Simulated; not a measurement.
# The complex V_B-H1 in BP (F-43m) at charge 0, part 2 of 2

Aim: the structure, spin and electronic states of V_B-H1 in BP (F-43m) with charge 0. The model is a cell of 64 host atoms with 1 B taken out and 1 H put in.

Plane-wave PAW DFT, r2SCAN; relaxation and single points of a defect supercell.

So far. Step 2 (Relaxing the atoms, r2SCAN): Neighbours of the added atoms: H64: P8 1.38, P53 2.43, P46 2.43 Å.

## 3. Single point on the relaxed structure

Level of this step: plane-wave PAW DFT, r2SCAN; single point of a neutral defect supercell on the structure relaxed with r2SCAN.

Defect states can disperse in a cell of this size, so the energy is taken again at a 2×2×2 shifted mesh, on the relaxed structure. This run also reports how far each state near the gap is spread, and the spin density at the nuclei.

The sampling is now a 2×2×2 shifted mesh.

File q0_M2.point/input.yaml:

```yaml
crystal:
  checkpoint: "../q0_M2.relax_smeared.run"
  host: checkpoint
basis:
  ecutwfc: 500
  xc_grid: 2
hamiltonian:
  xc: r2scan
kpoints:
  mp_grid: { grid: [2, 2, 2], shift: [0.5, 0.5, 0.5] }
magnetization:
  spin_polarized: true
  initial_magnetization: 2
  spin_locking: { lock_magnetization: hard }
scf:
  occupations: { method: fermi_dirac, width: 0.01 }
  max_iter: 80
output:
  forces: true
  eigenvalues: true
  charged_corrections:
    epsilon: 9.3
    static_epsilon: 9.45
    defect_position: [0.5, 0.5, 0.5]
  eigenstates: { localisation: true }
  populations: true
  efg: {}
  band_densities: [{ bands: [v1, v1] }, { bands: [c1, c1] }]
  write_density: true
  write_potential: true
  volumetric_format: npy
  elf: true
checkpoint:
  read: "../q0_M2.relax_smeared.run"
  write: "../q0_M2.point.run"
  compress: false
  write_wavefunctions: false
  write_every: 100000
```

Started as:

```console
$ dft run input.yaml --threads 4 --pin off --max-ram 7536MiB --backend cpu --events-out ev --progress --plain --runs-dir out
```

Numbers of over 12 decimals in the logs are rounded to 6 here.

The program printed:

```text
[...]
crystal.checkpoint: the structure is that of <dir>, a `relax` run, at its step 5: its result, under r2scan at a charge of 0 e; 64 atoms read, 0 with a starting moment; crystal.structure_sha256 for this input is
[...]
Crystal: 64 atoms, lattice volume = 746.836 Å³
Basis set: ecut = 500 eV, 18949 PW (Γ), exchange–correlation on 144×144×144 points (8 copies of the dense FFT grid, shifted against one another)
Bands: 192, of which v1, the nominal top of the filled ones, is band 127 counted from 1 (126 counted from 0)
Symmetry: 1 space group operations
[...]
k-points: 4 of 8 (time reversal used)
[...]
Stability of the state it starts from, as read at its close in the collinear treatment: not read, because the mixer in use, unlike msr1, does not test its closes by its own steps (another_mixer); its run was given moments
Starting moments: Σ|m| = 2 μB on 64 of 64 sites; this step starts from the density that it was given
[...]
SCF iter  11: F=-29189.424836 eV  HF=-29189.424836 eV  |F-HF|=2.62e-10  |Δ(HF+E_count)|=   1.69e-9  Δρ=6.50e-7 (↑6.30e-7 ↓6.50e-7)  dr2=1.13e-8  dr2_τ=6.70e-10  dr2_m=1.81e-10  M=2.000 μB ∫|m|=2.207 μB  ethr=1.35e-11  ⟨swp⟩=9.6  Hψ=7906  notcnv=0
SCF 1 converged in 11 iterations: F = -29189.424836 eV  dr2 = 1.13e-8
[...]
this state was not tested for a lower state beside it, because the mixer in use, unlike msr1, does not test its closes by its own steps (another_mixer; see scf.mixing.algorithm and scf.lower_state_search)
SCF converged after 11 iterations
Magnetization: 2.0000 μB (128.0000 up, 126.0000 down)
Absolute magnetization: 2.2118 μB (∫|ρ↑−ρ↓|, with the PAW one-centre terms)
[...]
Per-site moments (μB) at R_I (Å): [(0.00214452, 0.808855), (0.000192934, 0.808214), (0.000193855, 0.808229), [... 61 left out ...]
Free energy (F): -29189.424836 eV
[...]
Internal energy: -29189.424836 eV  (E = F + TS)
E sigma→0 (E₀):  -29189.424836 eV
Fermi energy:    9.362244 (↑ 10.150599, ↓ 9.168225) eV
[...]
--- Forces (eV/Å), atoms counted from 1 ---
  atom   1  B      0.03165266     0.03096215    -0.03201511
  atom   2  B      0.04627586     0.02923660    -0.03016876
  [... 5 atoms left out ...]
  atom   8  P     -0.17072302    -0.17002149     0.17010430
  [... 18 atoms left out ...]
  atom  27  B     -0.00904498     0.02293142    -0.01660896
  atom  28  B     -0.00706097     0.01626174    -0.02132074
  [... 2 atoms left out ...]
  atom  31  P      0.31755765    -0.16949876     0.16957658
  [... 10 atoms left out ...]
  atom  42  B      0.01683949     0.02280076     0.00808441
  [... 1 atom left out ...]
  atom  44  B      0.02223092     0.01451975     0.00881556
  [... 1 atom left out ...]
  atom  46  P     -0.16974383    -0.16992338    -0.31790164
  [... 4 atoms left out ...]
  atom  51  B      0.02244078    -0.00950971    -0.01454488
  [... 1 atom left out ...]
  atom  53  P     -0.17142076     0.31885830     0.17032233
  [... 10 atoms left out ...]
  atom  64  H      0.21319518     0.21355565    -0.21314407
  max |Σ_I F_I| component: 5.59e-3 eV/Å
--- PAW observables at the nuclei: V_zz in 10²¹ V/m², potentials from the cell's mean, atoms counted from 1 ---
  [... 14 lines on atoms farther from the defect left out ...]
  atom   8  P  V_zz =    -0.252084   η = 0.0064   by run symmetry: allowed
            electrostatic potential = -1495.233620 V   contact ρ = 15990.648996 e/Å³   contact ρ_s (e/Å³): all electrons -0.131692, valence -0.124384
  [... 36 lines on atoms farther from the defect left out ...]
  atom  27  B  V_zz =    +0.140845   η = 0.4681   by run symmetry: allowed
[...]
atom  28  B  V_zz =    +0.140359   η = 0.4680   by run symmetry: allowed
[...]
atom  31  P  V_zz =    -1.036031   η = 0.7712   by run symmetry: allowed
[...]
atom  42  B  V_zz =    +0.140800   η = 0.4656   by run symmetry: allowed
[...]
atom  44  B  V_zz =    +0.140483   η = 0.4716   by run symmetry: allowed
[...]
atom  46  P  V_zz =    -1.034766   η = 0.7733   by run symmetry: allowed
[...]
atom  51  B  V_zz =    +0.140434   η = 0.4720   by run symmetry: allowed
[...]
atom  53  P  V_zz =    -1.036438   η = 0.7821   by run symmetry: allowed
[...]
atom  64  H  V_zz =    +1.742401   η = 0.0000   by run symmetry: allowed
[...]
--- Band table (eV; the first three rows and the last of 8) ---
[...]
[... further k-points left out ...]
--- Löwdin populations: 64 sites ---
  site symbol       q [e]    m [muB]
     0      B      3.6864     0.0029
     1      B      3.6903     0.0002
  [... 5 atoms left out ...]
     7      P      4.2820    -0.0092
  [... 18 atoms left out ...]
    26      B      3.6840     0.0087
    27      B      3.6840     0.0088
  [... 2 atoms left out ...]
    30      P      4.4938     0.4704
  [... 10 atoms left out ...]
    41      B      3.6840     0.0087
  [... 1 atom left out ...]
    43      B      3.6840     0.0087
  [... 1 atom left out ...]
    45      P      4.4938     0.4705
  [... 4 atoms left out ...]
    50      B      3.6840     0.0087
  [... 1 atom left out ...]
    52      P      4.4935     0.4709
  [... 10 atoms left out ...]
    63      H      0.9913     0.0006
  spilling = 0.008542 (of n_electrons = 254.000000)
--- Band densities, each state counted as filled ---
  window                                       electrons  max residual (eV)  cut levels
  bands: [v1, v1]                    1.000000 + 1.000000             3.4e-4           2
  bands: [c1, c1]                    1.000000 + 1.000000             3.4e-4           2
```

Wall time 2.9 min (4 threads of Arm Neoverse V2, shared host); peak memory 4.1 GiB.

Reading the cycles: dr2 is the Hartree energy of the density residual (eV), the measure of convergence; HF is the Harris–Foulkes estimate of the energy, which meets the free energy F at convergence.

Under r2SCAN at a 2×2×2 shifted mesh the largest force component on this structure is 0.32 eV/Å, so it isn't at rest in these settings.

From eigenstates.tsv, first k-point; energies on the run's zero. The participation number counts the atoms that a state is spread over, of 64; bands count from 0.

```
spin  band  energy (eV)  occupation  participation  largest share on  share
down   120        7.717        1.00           44.7                B1   0.06
down   121        7.717        1.00           44.7                B1   0.06
down   122        7.919        1.00           54.7                B9   0.02
down   123        8.107        1.00           16.1               P31   0.12
down   124        8.439        1.00           55.3               B25   0.03
down   125        8.440        1.00           55.3               B49   0.03
down   126       10.018        0.00            9.7               P31   0.22
down   127       10.018        0.00            9.7               P53   0.28
down   128       11.085        0.00           60.5                B4   0.02
down   129       11.085        0.00           60.5                P5   0.02
down   130       11.109        0.00           58.1                P8   0.04
  up   122        7.657        1.00           43.7                B1   0.06
  up   123        7.888        1.00           54.9                B9   0.02
  up   124        8.319        1.00           49.4               P46   0.05
  up   125        8.319        1.00           49.4               P53   0.05
  up   126        9.251        1.00           15.4               P46   0.21
  up   127        9.252        1.00           15.4               P31   0.17
  up   128       11.056        0.00           60.9                B4   0.02
  up   129       11.056        0.00           60.9                B3   0.02
  up   130       11.084        0.00           58.4                P8   0.04
  up   131       11.508        0.00           62.8                P8   0.02
  up   132       11.602        0.00           61.8               P63   0.02
```

Under r2SCAN at the first k-point of a 2×2×2 shifted mesh, the highest filled state is spin up, spread over 15 of 64 atoms, and the lowest empty one, 0.77 eV above it, is spin down, spread over 10 of 64 atoms.

Löwdin populations of the atoms near the centre, and their excess over far atoms of the same element, which can also hold differences between inequivalent host sites (the log counts sites from 0):

```
atom  distance from the centre (Å)  electrons  excess
 H64                          0.74      0.991       -
 P46                          2.06      4.494   0.256
 P31                          2.07      4.494   0.256
 P53                          2.07      4.493   0.256
  P8                          2.12      4.282   0.044
 B42                          3.20      3.684  -0.007
 B44                          3.20      3.684  -0.007
 B27                          3.21      3.684  -0.007
```

The largest moments in the atoms' spheres: P53 0.15, P46 0.15, P31 0.15, B9 0.02, B17 0.02, B33 0.02 μB.

Isotropic hyperfine couplings from the contact spin densities (Fermi contact term with core polarisation, no dipolar part), the largest:

```
atom  isotope  distance from the centre (Å)  contact spin density (e/Å³)  A (MHz)
 P31      31P                          2.07                         2.28    305.8
 P46      31P                          2.06                         2.28    305.8
 P53      31P                          2.07                         2.28    305.7
 P55      31P                          4.95                        0.316     42.4
 P54      31P                          4.95                        0.316     42.4
 P47      31P                          4.94                        0.316     42.4
 P45      31P                          4.94                        0.316     42.4
 P29      31P                          4.95                        0.316     42.4
 P30      31P                          4.95                        0.316     42.4
 P56      31P                          4.97                        0.252     33.9
```

Spin density in the ac plane at fractional y = 0.500, through the centre, with atoms of B and H within 0.45 Å of it.

Ten even steps from '_' (-0.47 × 1e-2 e/Å³) to '@' (4.42 × 1e-2 e/Å³), each cell a mean:
```
----::........________________________..____..::::
::::..................________....__........__..::
......::::::..........______............::::..__..
......--==--............____........__..----::..__
__....--====::........________......__..--::::....
........::::..::..______....__________............
__..........::::______..........______..__________
________......____..----::::----::____........____
____........____::**##++--==**##++..____........__
____......____..==@@@@**----**%%**--..__......____
____________..::==####==....--++==::..____________
____________....--====::____..----::..____________
____________....::::::..__..--====::..____________
______....__............::==##%%**::____......____
____............____..::--**@@@@++..____........__
__................__....::++**++::____..........__
__............::..........::::..____::::......____
____..........................____::::............
____..................__________......::----::....
....__................______..........--==--::....
......................______......__..::----::....
........__............________..____....::........
::::......____......________________..........::--
..::::....____________________________..__....----
```
Columns run along a (9.1 Å), rows up along c (9.1 Å). Atoms in or near the plane, at fractional coordinates: B at (0.00, 0.00), B at (0.25, 0.25), B at (0.00, 0.50), B at (0.25, 0.75), B at (0.50, 0.00), B at (0.75, 0.25), B at (0.75, 0.75), H at (0.45, 0.45).

ELF in the ac plane at fractional y = 0.500, through the centre, with atoms of B and H within 0.45 Å of it. It is the smooth field of the valence electrons, not physical close to the nuclei.

Ten even steps from '_' (0.02) to '@' (0.91), each cell a mean:
```
..==##++::______..++##++..::****--..____..--**##--
**####++--......--**%%%%****%%##==::....::==##%%##
++******++++==++++******++******++++====++********
::--==**####**##%%**==--::::--++####****%%##**==::
__..--**##++--++##**--..____..==####==--####++::__
____::++**::__::**++::________--**++____==**==..__
____::++##==..--**++::______..==****::..++**==..__
..::==**%%##++**####++::....--**##%%****####++::..
==++++**##**++**####**==..--**######++++****++++==
**####**==--::--++****==::--**##**==::::--==**####
--**##++::______::--::....::==++==::____..--**##++
__--**==..________..::--......::..________::++++..
..==##++::________--##@@++..::--::..______--**##::
**####**--......::++@@@@**..--**++--....::==##%%##
++******++++======++****--..==####++====++****##**
::--==**####**####++--::__..==**####****####++==::
__..--**##**--**##++::______::==####--==####++::__
____::++**::__::**++::______..--**==____==**==..__
____::**##--__--##++::______..==##**::..++**==..__
..::==**%%##++##%%**==::....--++##%%****####++--..
==++++**##**++******++++====++******++++****++++==
**####**==--::--==++####**##%%##++--::::--++**####
--**##++::______::++##**--++####==..____..--**##++
__--**==..______..==**--____++**--________::++++..
```
Columns run along a (9.1 Å), rows up along c (9.1 Å). Atoms in or near the plane, at fractional coordinates: B at (0.00, 0.00), B at (0.25, 0.25), B at (0.00, 0.50), B at (0.25, 0.75), B at (0.50, 0.00), B at (0.75, 0.25), B at (0.75, 0.75), H at (0.45, 0.45).

Electrostatic potential energy in the ac plane at fractional y = 0.500, through the centre, with atoms of B and H within 0.45 Å of it. With pseudopotentials it is smooth inside the atoms' cores, unlike the true potential.

Values in eV, 13 rows by 16 columns, each cell a mean:
```
-23   3   9  11  11  10   7 -15 -24   2   9  11  11  10   7 -14
  9   8   8   9   8   8   7   8   9   8   8   8   8   8   7   8
 11  10   7 -16 -26   1   9  11  11  10   7 -16 -27   1   9  11
 11  10   6 -24 -35  -1  10  12  12  11   7 -22 -34  -1  10  11
 10   8   7   7   6   9  10  12  12  10   8   7   6   8   8   9
-13   4   9  10  11  11  11  12  12  12  11  11  11  10   7  -7
-41  -2  10  11  12  11  10   7  11  12  12  12  12  11   6 -30
 -1   7   8  10  11  10   9   7  11  11  10  11  10   9   7   2
 10   9   7   2   0   7   9  11  12  10   9   1  -2   6   8  10
 11  11   5 -32 -40  -1  10  11  12  11   6 -30 -42  -3  10  11
 11   9   7  -8 -13   5   9  10  11   9   7  -5 -11   5   9  10
  5   7   8   9  10   8   7   6   5   7   8   9  10   9   8   6
-36  -1  10  11  11  10   6 -25 -36  -1  10  11  11  10   6 -25
```
Columns run along a (9.1 Å; values clipped at the 3rd and 97th percentile), rows up along c (9.1 Å). Atoms in or near the plane, at fractional coordinates: B at (0.00, 0.00), B at (0.25, 0.25), B at (0.00, 0.50), B at (0.25, 0.75), B at (0.50, 0.00), B at (0.75, 0.25), B at (0.75, 0.75), H at (0.45, 0.45).

From the caveats of place-levels on the r2SCAN run of this state at a 2×2×2 shifted mesh, each cut to its opening words:

- charge 0 (2 μB): flagged: stability check not made

## 4. Outcome

```yaml
charge: 0
total_moment: 2.00 μB, locked in the input
energy_gained_in_the_first_finished_relaxation_of_this_state_as_set_up: 1.94 eV, from the start as set up
largest_displacement_from_the_places_given_at_the_start: 0.22 Å
atoms_nearest_to_the_centre: H 0.74, P 2.06, P 2.07, P 2.07, P 2.12, B 3.20, B 3.20, B 3.21, B 3.21, B 3.21, B 3.21, B 3.23, B 3.24, B 3.24 Å
highest_filled_state_at_the_first_k_point: spin up, spread over 15 of 64 atoms
lowest_empty_state_at_the_first_k_point: 0.77 eV above it, spin down, spread over 10 of 64 atoms
```

**Reading.** At charge 0 the cell relaxes by 1.94 eV from its start (a figure that depends in part on that start) in its first finished relaxation; after the last one (r2SCAN) atoms stand up to 0.22 Å from the places given at the start; at the first k-point the highest filled state is spread over 15 of 64 atoms and the lowest empty one lies 0.77 eV above it. place-levels (r2SCAN) holds charge 0 at 2 μB (lowest) and 0 μB (0.09 eV over the lowest), and puts (0/−2) at 0.97 eV above the valence top, with a gap of 1.41 eV. The energy fell by 1.945 eV from the randomly displaced start; against the sites as typed, H64 ends farthest off, by 0.22 Å, once the mean shift is taken out. Limits: r2SCAN makes the gap too small and tends to spread out bound carriers; force components of up to 0.32 eV/Å remain in a run at the final settings.

[Logs are printed without paths, hosts, clocks, repeated set-up lines and the standing remarks that a program may print on its own settings, such as how far it seeks lower states.]

[Hosts, paths, dates, database ids (printed as entryN), source tags and the programs' standing remarks are cut or masked in the printed files.]

[A defect's name tells the site on which it was built; relaxed atoms can leave that site.]

[For some hosts the program warned that the k-mesh of the response run may be too coarse for force constants and the static dielectric constant; such warnings are not shown here.]
